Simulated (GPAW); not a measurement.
Entries from a set of simulations; values are calculated unless marked as measured.

```xyz
2
Lattice="0.000 1.783 1.783 1.783 0.000 1.783 1.783 1.783 0.000" Properties=species:S:1:pos:R:3 pbc="T T T" subject="Dielectric function and optical constants of C" method="DFT, LDA, plane-wave PAW (GPAW data sets), scalar-relativistic, RPA, optical limit (and 1 further level or step)" program="GPAW 26.7.0" settings_of_one_run="response mesh 17×17×17, line width 0.15 eV, local field cutoff 50 eV, cutoff 500 eV, RPA kernel" cost="2 runs, 15 s in all on 1 thread of Arm Neoverse V2, shared host (the runs of this entry)" notes="Excitons and phonon-assisted transitions are missing; LDA gaps are as a rule too small, which pulls the onset down and ε∞ up. Distinct maxima of Im ε, read by a parabola through the highest points, lie at 11.00 eV (22), 11.62 eV (21) and 13.49 eV (9.1)." electronic_dielectric_constant_eps_infinity_mean_over_x_y_and_z_by_symmetry_where_fewer_were_run_rpa="5.81" main_peak_of_im_epsilon_first_axis="11.0 eV"
C     2.675    2.675    2.675
C     1.783    1.783    1.783
```

```xyz
2
Lattice="0.000 2.535 2.535 2.535 0.000 2.535 2.535 2.535 0.000" Properties=species:S:1:pos:R:3 pbc="T T T" subject="Optical response of BeSe" method="DFT, PBE, plane-wave PAW (GPAW data sets), scalar-relativistic, RPA, optical limit" program="GPAW 26.7.0" settings="response mesh 12×12×12, line width 0.15 eV, local field cutoff 50 eV, cutoff 500 eV, RPA kernel" cost="1 run, 3.1 s in all on 1 thread of Arm Neoverse V2, shared host (the runs of this entry)" notes="The database entry behind the starting cell differs from later determinations by our own check (about 1.3 % short). Excitons and phonon-assisted transitions are missing; PBE gaps are as a rule too small, which pulls the onset down and ε∞ up. Distinct maxima of Im ε, read by a parabola through the highest points, lie at 6.30 eV (17), 7.06 eV (13) and 11.02 eV (2.6)." electronic_dielectric_constant_eps_infinity_mean_over_x_y_and_z_by_symmetry_where_fewer_were_run_rpa="5.66" main_peak_of_im_epsilon_first_axis="6.30 eV"
Se    3.803    3.803    3.803
Be    0.000    0.000    0.000
```

[Machine, clock and banner lines and Python warnings are left out of the logs.]

[Logs are printed without paths, hosts, clocks, repeated set-up lines and the standing remarks that a program may print on its own settings, such as how far it seeks lower states.]

[Hosts, paths, dates, database ids (printed as entryN), source tags and the programs' standing remarks are cut or masked in the printed files.]
